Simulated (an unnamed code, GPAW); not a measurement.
# CsS3Br (model structure): optical spectrum from first principles, part 2 of 2

Wanted: where CsS3Br (model structure) starts to absorb, how strongly, and its refractive index. The cell was made here by substitution or stacking, whether or not such a phase is known. It was built so: All Cl replaced by Br and O replaced by S in the R3m structure of CsClO3. The cell is first relaxed with the unnamed code.

GPAW 26.7.0; DFT, PBE, plane-wave PAW (GPAW data sets), scalar-relativistic, RPA, optical limit.

So far: The starting structure; Relaxation.

**3. Ground state**

The self-consistent density comes first; it also tells whether there is a gap, which decides the occupations and the need for a Drude term.

This step: DFT, PBE, plane-wave PAW (GPAW data sets), scalar-relativistic, ground state (GPAW 26.7.0).

Contents of gs.py:

```python
from ase import Atoms
from ase.dft.bandgap import bandgap
from gpaw import GPAW, PW, FermiDirac

atoms = Atoms(['Cs', 'Br', 'S', 'S', 'S'],
              cell=[[3.804425605409, 2.196486147395, 3.692727883200],
                    [-3.804425605409, 2.196486147395, 3.692727883200],
                    [0.000000000000, -4.392972294790, 3.692727883200]],
              scaled_positions=[[0.052190682800, 0.052190682800, 0.052190682800],
                                [0.372821596600, 0.372821596600, 0.372821596600],
                                [0.930999708400, 0.651444006100, 0.651444006100],
                                [0.651444006100, 0.651444006100, 0.930999708400],
                                [0.651444006100, 0.930999708400, 0.651444006100]],
              pbc=[True, True, True])
atoms.calc = GPAW(mode=PW(500), xc='PBE', kpts={'size': (4, 4, 4), 'gamma': True},
                  occupations=FermiDirac(0.05), maxiter=150, txt='gs.txt')
print('energy (eV)', atoms.get_potential_energy())
print('Fermi level (eV)', atoms.calc.get_fermi_level())
print('valence electrons', atoms.calc.get_number_of_electrons())
print('gap (eV)', bandgap(atoms.calc, output=None)[0])
print('direct gap (eV)', bandgap(atoms.calc, direct=True, output=None)[0])
atoms.calc.write('gs.gpw')
```

Run with:

```bash
> OMP_NUM_THREADS=1 python gs.py
```

Numbers of over 12 decimals in the logs are rounded to 6 here.

Log:

```text
__  _  _
 | _ |_)|_||  |
 |__||  | ||/\| - 26.7.0

Versions:
  Python: 3.12.14
  ASE:    3.29.0
  Numpy:  2.5.5
  Scipy:  1.18.1
  Libxc:  7.0.0

Input parameters:
  mode=PW(ecut=500.0),
  kpts=MonkhorstPack(size=(4, 4, 4), gamma=True),
  maxiter=150,
  occupations=Occupations(name='fermi-dirac', width=0.05, fixmagmom=False),
  xc=XC(name='PBE')

Diagonalizing LCAO Hamiltonian
Converting LCAO to pw mode

         S    S
          S

           Br

           Cs

Atoms  # Å, Bohr magnetons
|   | symbol |         x |         y |        z |    initial magnetic moments |
| 0 |     Cs |  0.000000 |  0.000000 | 0.578178 | ( 0.0000,  0.0000,  0.0000) |
| 1 |     Br |  0.000000 | -0.000000 | 4.130186 | ( 0.0000,  0.0000,  0.0000) |
| 2 |      S |  1.063549 |  0.614040 | 8.249139 | ( 0.0000,  0.0000,  0.0000) |
| 3 |      S | -0.000000 | -1.228080 | 8.249139 | ( 0.0000,  0.0000,  0.0000) |
| 4 |      S | -1.063549 |  0.614040 | 8.249139 | ( 0.0000,  0.0000,  0.0000) |

Unit cell  # Å
| periodic |         x |         y |        z |  lengths |    angles |
|      yes |  3.804426 |  2.196486 | 3.692728 | 5.738854 | 83.046556 |
|      yes | -3.804426 |  2.196486 | 3.692728 | 5.738854 | 83.046556 |
|      yes |  0.000000 | -4.392972 | 3.692728 | 5.738854 | 83.046556 |

Number of symmetries: 6
Symmetry operations  # r_c * U_cc + t_c -> r_c
|   | kind |            matrix            |
| 0 |  E   |  1, 0, 0,  0, 1, 0,  0, 0, 1 |
| 1 |  σ   |  1, 0, 0,  0, 0, 1,  0, 1, 0 |
| 2 |  σ   |  0, 1, 0,  1, 0, 0,  0, 0, 1 |
| 3 |  C3  |  0, 1, 0,  0, 0, 1,  1, 0, 0 |
| 4 |  C3  |  0, 0, 1,  1, 0, 0,  0, 1, 0 |
| 5 |  σ   |  0, 0, 1,  0, 1, 0,  1, 0, 0 |

BZ-sampling:
  Number of BZ points: 64
  Number of IBZ points: 13

  Monkhorst-Pack size: [4, 4, 4]
  Monkhorst-Pack shift: [0.125, 0.125, 0.125]

K-points  # in reciprocal-cell coordinates
|     |                                coordinates |     weight |
|   0 | (  0.00000000,   0.00000000,   0.00000000) | 0.01562500 |
|   1 | (  0.25000000,   0.00000000,  -0.25000000) | 0.09375000 |
|   2 | (  0.25000000,   0.00000000,   0.00000000) | 0.09375000 |
|   3 | (  0.25000000,   0.25000000,  -0.25000000) | 0.09375000 |
|   4 | (  0.25000000,   0.25000000,   0.00000000) | 0.09375000 |
|   5 | (  0.25000000,   0.25000000,   0.25000000) | 0.03125000 |
|   6 | (  0.50000000,   0.00000000,   0.00000000) | 0.04687500 |
|   7 | (  0.50000000,   0.25000000,  -0.25000000) | 0.09375000 |
|   8 | (  0.50000000,   0.25000000,   0.00000000) | 0.18750000 |
|   9 | (  0.50000000,   0.25000000,   0.25000000) | 0.09375000 |
| ... |                                            |            |
|  12 | (  0.50000000,   0.50000000,   0.50000000) | 0.01562500 |

Plane wave coefficients: 4723
Cutoff: 500.0 eV

Spin-components: 1 (collinear spins)
Bands:           21
Projectors:      25
Spin-degeneracy: 2
Datatype:        complex128

Parallelization:
  kpt:    1
  domain: 1
  band:   1

Density:
  Valence electrons: 34.0
  Components: 1
  Grid points: [30 30 30]
  Charge: 0.0  # |e|

Potential:
  Grid points: [30 30 30]

species:
  Cs:
    name:    Caesium
    id:
    Z:       55.0
    valence: 9
    core:    46
    charge:  0.0  # [|e|]
    compensation charges:
      type: gauss
      rc: 0.33  # [Å]
      lmax: 2
    cutoffs:
      filter: 2.06  # [Å]
      core: 2.51  # [Å]
    projectors
    | kind |    occ | energy [eV] | rcut [Å] |
    |   5s |  2.000 |     -26.706 |    1.164 |
    |   6s |  1.000 |      -2.085 |    1.164 |
    |   5p |  6.000 |     -13.523 |    1.058 |
    |    p |        |      13.688 |    1.058 |
    |    d |        |       0.000 |    1.058 |

    Using partial waves for Cs as LCAO basis

  Br:
    name:    Bromine
    id:
    Z:       35.0
    valence: 7
    core:    28
    charge:  0.0  # [|e|]
    compensation charges:
      type: gauss
      rc: 0.35  # [Å]
      lmax: 2
    cutoffs:
      filter: 1.98  # [Å]
      core: 2.38  # [Å]
    projectors
    | kind |    occ | energy [eV] | rcut [Å] |
    |   4s |  2.000 |     -20.121 |    1.111 |
    |   4p |  5.000 |      -7.861 |    1.111 |
    |    s |        |       7.091 |    1.111 |
    |    p |        |      19.351 |    1.111 |
    |    d |        |       0.000 |    1.111 |

    Using partial waves for Br as LCAO basis

  S:
    name:    Sulfur
    id:
    Z:       16.0
    valence: 6
    core:    10
    charge:  0.0  # [|e|]
    compensation charges:
      type: gauss
      rc: 0.24  # [Å]
      lmax: 2
    cutoffs:
      filter: 1.77  # [Å]
      core: 1.66  # [Å]
    projectors
    | kind |    occ | energy [eV] | rcut [Å] |
    |   3s |  2.000 |     -17.254 |    0.974 |
    |   3p |  4.000 |      -7.008 |    0.979 |
    |    s |        |       9.957 |    0.974 |
    |    p |        |      20.203 |    0.979 |
    |    d |        |       0.000 |    0.900 |

    Using partial waves for S as LCAO basis

Reference energy: -315275.183908  # eV

eigensolver:
  PPCG
  Converge bands: occupied
  niter=2

density mixing:
  MSR1-Mixer
  Pratt-step length: 0.05
  Maximum mixing coefficient: 0.75
  Old densities: 10
  SVD Regularization: 0.005
  Good broyden scale: 1.0
  Trust region scale: 1.0
  Backstep threshold: 4.0
  History deletion threshold: 6.0
  Fourier metric: weight=20.0, sigma=0.015

occupation numbers:
  Fermi-Dirac:
    width: 0.0500  # eV

poisson solver:
  ecut: 4000.0  # eV

xc functional:
  name: PBE with 2 nearest neighbor stencil

convergence criteria:
- Maximum [total energy] change in last 3 cyles: 0.0005 eV / valence electron
- Maximum integral of absolute [dens]ity change: 0.0001 electrons / valence electron
- Maximum integral of absolute [eigenst]ate change: 4e-08 eV^2 / valence electron
maximum number of iterations: 150

SCF iterations
|iter     |      energy | eigst |  dens |
|iter:   1||  -17.125794 | -0.09 |       |
|iter:   2||  -17.038191 | -1.75 | -1.08 |
|iter:   3||  -16.447944 | -1.69 | -1.11 |
|iter:   4||  -16.435179 | -2.63 | -1.66 |
|iter:   5||  -16.434958c| -3.80 | -2.11 |
|iter:   6||  -16.435133c| -4.67 | -2.58 |
|iter:   7||  -16.435122c| -5.59 | -3.22 |
|iter:   8||  -16.435125c| -6.61 | -3.71 |
|iter:   9||  -16.435125c| -7.68c| -4.21c|

Converged in 9 steps
Energy contributions relative to reference atoms: (reference = -315275.183908)

Energy contributions:
  Kinetic:          15.706268
  Coulomb:         -15.439406
  Zero:              0.229564
  External:          0.000000
  Xc:              -16.931552
  Entropy:          -0.000000
  Spinorbit:         0.000000
  ----------------------------
  Free energy:     -16.435125
  Extrapolated:    -16.435125

dipole moment: (-0.000000, 0.000000, -21.437468)  # |e|*Ang

Fermi level: 2.260
Eigenvalues  # (at kpt = [0.000, 0.000, 0.000])
| band index |      eig [eV] | occ [0-2] |
|          0 |       -19.238 |     2.000 |
|        ... |               |           |
|          9 |        -2.494 |     2.000 |
|         10 |        -2.494 |     2.000 |
|         11 |        -2.203 |     2.000 |
|         12 |         0.686 |     2.000 |
|         13 |         0.686 |     2.000 |
|         14 |         0.801 |     2.000 |
|         15 |         1.022 |     2.000 |
|         16 |         1.022 |     2.000 |
|         17 |         3.077 |     0.000 |
|         18 |         4.476 |     0.000 |
|         19 |         4.476 |     0.000 |
|         20 |         5.854 |     0.000 |

Gap: 1.570 eV
Transition (v -> c):
  (s=0, k=12, n=16, [0.50, 0.50, 0.50]) -> (s=0, k=6, n=17, [0.50, 0.00, 0.00])
Direct/indirect transitions are different
Direct gap: 1.596 eV
Transition at: (s=0, k=6, n=16, [0.50, 0.00, 0.00])

--- standard output ---
energy (eV) -16.435125
Fermi level (eV) 2.259886
valence electrons 34.0
gap (eV) 1.570100
direct gap (eV) 1.595983
```

Read-outs, printed or worked out from the files:

* energy: -16.44 eV
* Fermi energy: 2.260 eV
* gap on the k-mesh: 1.570 eV
* direct gap on the mesh: 1.596 eV
* electrons: 34

There is a gap, 1.57 eV on this mesh (points off the mesh can give less), so no carriers' term is needed.

**4. Bands for the response**

At the fixed density, many empty bands are solved on the mesh of the response, since the spectrum sums over them.

This step: DFT, PBE, plane-wave PAW (GPAW data sets), scalar-relativistic, bands at fixed density (GPAW 26.7.0).

Contents of nscf.py:

```python
from ase.dft.bandgap import bandgap
from gpaw import GPAW, FermiDirac

calc = GPAW('gs.gpw').fixed_density(kpts={'size': (6, 6, 6), 'gamma': True}, nbands=82, convergence={'bands': 76},
                                    occupations=FermiDirac(0.001), txt='nscf.txt')
print('gap (eV)', bandgap(calc, output=None)[0])
print('direct gap (eV)', bandgap(calc, direct=True, output=None)[0])
print('top band over the Fermi level (eV)', min(calc.get_eigenvalues(kpt=k)[75] for k in range(len(calc.get_ibz_k_points()))) - calc.get_fermi_level())
calc.write('full.gpw', mode='all')
```

Run with:

```bash
> OMP_NUM_THREADS=1 python nscf.py
```

Log:

```text
Diagonalizing LCAO Hamiltonian
Converting LCAO to pw mode
convergence criteria:
- Maximum integral of absolute [eigenst]ate change: 4e-08 eV^2 / valence electron
maximum number of iterations: 150

SCF iterations
|iter     |      energy | eigst |  dens |
|iter:   1||             | +3.72 |       |
|iter:   2||             | +2.48 |       |
|iter:   3||             | +1.53 |       |
|iter:   4||             | +0.60 |       |
|iter:   5||             | -0.14 |       |
|iter:   6||             | -0.76 |       |
|iter:   7||             | -1.37 |       |
|iter:   8||             | -1.85 |       |
|iter:   9||             | -2.37 |       |
|iter:  10||             | -2.85 |       |
|iter:  11||             | -3.38 |       |
|iter:  12||             | -3.87 |       |
|iter:  13||             | -4.38 |       |
|iter:  14||             | -4.87 |       |
|iter:  15||             | -5.37 |       |
|iter:  16||             | -5.84 |       |
|iter:  17||             | -6.32 |       |
|iter:  18||             | -6.70 |       |
|iter:  19||             | -7.06 |       |
|iter:  20||             | -7.43c|       |
SCF steps: 20
  __  _  _
 | _ |_)|_||  |
 |__||  | ||/\| - 26.7.0

Versions:
  Python: 3.12.14
  ASE:    3.29.0
  Numpy:  2.5.5
  Scipy:  1.18.1
  Libxc:  7.0.0

Input parameters:
  mode=PW(ecut=500.0),
  convergence={'bands': 76},
  gpts=array([30, 30, 30]),
  kpts=MonkhorstPack(size=(6, 6, 6), gamma=True),
  maxiter=150,
  nbands=82,
  occupations=Occupations(name='fermi-dirac', width=0.001, fixmagmom=False),
  parallel={},
  xc=XC(name='PBE')

--- standard output ---
gap (eV) 1.570100
direct gap (eV) 1.595983
top band over the Fermi level (eV) 22.964440
```

**5. Dielectric function, RPA**

Local fields let the induced charge screen the field inside the cell, which as a rule lowers ε, most along directions where the density is uneven.

This step: DFT, PBE, plane-wave PAW (GPAW data sets), scalar-relativistic, RPA, optical limit (GPAW 26.7.0).

Contents of df.py:

```python
from gpaw.response.df import DielectricFunction

df = DielectricFunction('full.gpw', frequencies={'type': 'nonlinear', 'domega0': 0.03, 'omega2': 8},
                        ecut=60,
                        eta=0.2,
                        nbands=76,
                        txt='df.txt')
for direction in ['x', 'z']:
    df.get_dielectric_function(xc='RPA', direction=direction, filename=f'df_{direction}.csv')
```

Run with:

```bash
> OMP_NUM_THREADS=1 python df.py
```

Log:

```text
Using integrator: PointIntegrator
NonLinearFrequencyDescriptor(from 0.000 to 45.517 eV, 453 points)
Nonperiodic BCs:  [False False False]
Using integrator: PointIntegrator
NonLinearFrequencyDescriptor(from 0.000 to 45.517 eV, 453 points)
Nonperiodic BCs:  [False False False]

Calculating chi0 body with:
    Ground state adapter containing:
    Number of spins: 1
    Number of kpoints: 216
    Number of irreducible kpoints: 32
    Number of completely occupied states: 17
    Number of partially occupied states: 17

    Linear response parametrization:
    q_c: [0.0, 0.0, 0.0]
    Number of frequency points: 453
    Planewave cutoff: 60.0
    Number of bands: 76
    Number of planewaves: 197
    Broadening (eta): 0.2

Integrating chi0 body.

Symmetries of q_c:
    Direct symmetries (Uq -> q): 6
    Indirect symmetries (TUq -> q): 6
In total 12 allowed symmetries.

32 groups of equivalent kpoints. 85.185185% reduction.

Integral kind: spectral function

Calculating chi0 optical extensions with:
    Ground state adapter containing:
    Number of spins: 1
    Number of kpoints: 216
    Number of irreducible kpoints: 32
    Number of completely occupied states: 17
    Number of partially occupied states: 17

    Linear response parametrization:
    Number of frequency points: 453
    Planewave cutoff: 60.0
    Number of bands: 76
    Number of planewaves: 197
    Broadening (eta): 0.2
Integrating chi0 head and wings.

Symmetries of q_c:
    Direct symmetries (Uq -> q): 6
    Indirect symmetries (TUq -> q): 6
In total 12 allowed symmetries.

32 groups of equivalent kpoints. 85.185185% reduction.

Integral kind: spectral function wings
```

This step gave:

| Property | Result |
| --- | --- |
| electronic dielectric constant ε∞, mean over x, y and z (by symmetry where fewer were run) | 3.614 |
| main peak of Im epsilon, first axis | 3.680 eV |

Values under the direct gap are tails of Lorentzian lines. Im ε against photon energy; read off at these points:

```csv
photon energy (eV),E ∥ x,E ∥ z
0.00,0,0
0.50,0.0464,0.00632
1.00,0.118,0.0149
1.50,0.329,0.0398
2.00,1.04,0.0864
2.50,2.03,0.0933
3.00,2.88,0.196
3.50,5.77,0.401
3.68,5.93,0.407
4.00,3.84,0.265
4.50,0.881,0.249
5.00,0.453,0.305
5.50,0.771,0.587
6.00,1.43,1.38
6.50,1.92,3.04
6.60,1.89,3.15
7.00,1.61,2.51
7.50,1.47,1.83
8.00,1.38,1.34
8.50,1.31,1.40
9.00,2.42,1.41
9.50,2.51,1.38
9.62,2.55,1.33
10.00,2.23,1.23
10.50,2.09,1.52
11.00,1.66,1.51
11.50,1.57,1.27
12.00,1.56,1.08
12.50,1.72,1.07
13.00,1.64,1.10
13.50,1.52,1.19
14.00,1.44,1.25
14.50,1.31,1.32
15.00,1.20,1.49
15.50,1.13,1.58
16.00,1.04,1.47
16.50,0.960,1.38
17.00,1.01,1.29
17.50,0.888,1.15
18.00,0.754,0.985
18.50,0.703,0.946
19.00,0.595,0.877
19.50,0.551,0.745
20.00,0.483,0.632
20.50,0.455,0.582
21.00,0.439,0.565
21.50,0.428,0.519
```

Table of Re ε by photon energy:

```csv
photon energy (eV),E ∥ x,E ∥ z
0,4.17,2.49
1,4.42,2.53
2,5.28,2.58
3,5.57,2.76
4,-0.754,2.63
5,1.60,3.08
6,2.64,3.93
7,1.71,1.62
8,2.04,1.56
9,2.22,1.65
10,1.20,1.56
11,0.831,1.21
12,0.986,1.19
13,0.683,1.36
14,0.469,1.33
15,0.462,1.28
16,0.396,0.791
17,0.366,0.465
18,0.320,0.434
19,0.333,0.373
20,0.411,0.405
21,0.512,0.533
```

The Im ε, E ∥ x has structure finer than the step of the table below, so its rows give means over 1 eV, whole bins alone (the curve runs from 0 to 21.9 eV). Peaks (eV: height): without local fields 3.4: 7.48, 5.6: 6.83, 7.8: 4.75, 14.3: 2.48; with local fields 3.7: 5.93, 9.6: 2.55.

Values under the direct gap are tails of Lorentzian lines. Im ε, E ∥ x against photon energy; means over each step:

```csv
photon energy (eV),without local fields,with local fields
1,0.172,0.138
2,1.43,1.19
3,4.37,3.38
4,4.19,3.74
5,2.13,0.567
6,4.34,1.42
7,3.39,1.63
8,3.94,1.33
9,2.95,2.17
10,2.30,2.33
11,1.58,1.74
12,1.36,1.59
13,1.93,1.64
14,2.35,1.42
15,1.33,1.22
16,0.857,1.04
17,0.585,0.967
18,0.427,0.774
19,0.354,0.607
20,0.283,0.493
21,0.236,0.442
```

Refractive index n and extinction k against photon energy:

```
photon energy (eV)  n, E ∥ x  k, E ∥ x  n, E ∥ z  k, E ∥ z
                 0      2.04         0      1.58         0
                 2      2.31     0.225      1.61    0.0269
                 4      1.26      1.53      1.62    0.0816
                 6      1.68     0.427      2.01     0.342
                 8      1.50     0.459      1.34     0.497
                10      1.37     0.816      1.33     0.463
                12      1.19     0.654      1.18     0.456
                14     0.995     0.721      1.26     0.497
                16     0.869     0.600      1.11     0.662
                18     0.755     0.500     0.869     0.567
                20     0.723     0.334     0.760     0.416
```

Reflectivity at normal incidence against photon energy; read off at these points:

```
photon energy (eV)  E ∥ x (%)  E ∥ z (%)
              0.00       11.7       5.04
              0.50       11.9       5.08
              1.00       12.6       5.18
              1.50       14.1       5.40
              2.00       16.0       5.42
              2.50       16.2       5.86
              3.00       19.8       6.24
              3.50       26.3       6.36
              4.00       32.3       5.74
              4.50       10.4       7.04
              5.00       2.07       7.61
              5.50       6.03       9.81
              6.00       8.75       12.4
              6.50       10.0       16.3
              7.00       8.04       13.5
              7.50       7.40       9.92
              8.00       7.15       6.36
              8.50       7.80       6.75
              9.00       12.7       6.84
              9.50       13.4       6.67
              9.68       14.1       6.12
             10.00       12.8       5.74
             10.50       13.4       7.53
             11.00       10.4       7.88
             11.50       9.45       6.49
             12.00       8.89       4.85
             12.50       10.5       4.72
             13.00       11.2       4.90
             13.50       11.0       5.48
             14.00       11.6       5.85
             14.50       10.7       6.39
             15.00       10.0       7.57
             15.50       10.5       9.44
             16.00       9.79       9.21
             16.50       8.71       9.63
             17.00       10.0       10.6
             17.50       10.4       9.95
             18.00       9.31       8.87
             18.50       9.12       8.37
             19.00       8.27       9.06
             19.50       6.96       8.02
             20.00       6.12       7.04
             20.50       4.95       5.51
             21.00       4.17       4.66
             21.50       3.98       4.10
```

At chosen wavelengths:

```csv
wavelength (nm),n x,k x,R (%) x,1/α x,n z,k z,R (%) z,1/α z
1550,2.08,0.020,12.3,6.2 µm,1.59,0.003,5.1,36 µm
1064,2.13,0.037,13.0,2.3 µm,1.59,0.006,5.2,14 µm
800,2.22,0.085,14.4,748 nm,1.61,0.014,5.4,4.4 µm
532,2.32,0.448,17.3,95 nm,1.63,0.022,5.7,1.9 µm
450,2.30,0.444,17.1,81 nm,1.65,0.045,6.1,795 nm
308,1.20,1.496,32.2,16 nm,1.63,0.078,5.8,316 nm
193,1.62,0.588,10.1,26 nm,2.03,0.693,15.9,22 nm
```

Below the direct gap, k and the depth come from the tails of the Lorentzian lines, not from transitions.

Rows near the edge hang on the gap, which this functional as a rule makes too small, and phonon-assisted absorption is left out.

At 1064 nm the birefringence n(z) − n(x) is -0.533: the crystal is uniaxial negative at this level.

**6. Outcome**

```yaml
electronic_dielectric_constant_eps_infinity_mean_over_x_y_and_z_by_symmetry_where_fewer_were_run_rpa: 3.61
main_peak_of_im_epsilon_first_axis: 3.68 eV
```

What this shows: At this level (PBE, RPA) CsS3Br has a mean ε∞ = 3.61 and n = 2.08 at 1550 nm (E ∥ x), and Im ε peaks at 3.7 eV (E ∥ x). The cell grew by 2.8 % in volume. On the mesh the gap is 1.57 eV and the least direct gap 1.60 eV. Local fields change the static value along x from 5.42 to 4.17 (-23 %). Distinct maxima of Im ε, read by a parabola through the highest points, lie at 3.68 eV (5.9), 6.50 eV (1.9) and 9.62 eV (2.5) for E ∥ x. The static values by axis are 4.17 (x), 2.49 (z). At 1064 nm the birefringence n(z) − n(x) is -0.533: the crystal is uniaxial negative at this level. Excitons and phonon-assisted transitions are missing; PBE gaps are as a rule too small, which pulls the onset down and ε∞ up. Spin-orbit coupling is left out although heavy atoms are present. The sum runs over mesh points, so small or evenly spaced maxima can still be ripples of the mesh.

[Machine, clock and banner lines and Python warnings are left out of the logs.]

[Logs are printed without paths, hosts, clocks, repeated set-up lines and the standing remarks that a program may print on its own settings, such as how far it seeks lower states.]

[Hosts, paths, dates, database ids (printed as entryN), source tags and the programs' standing remarks are cut or masked in the printed files.]
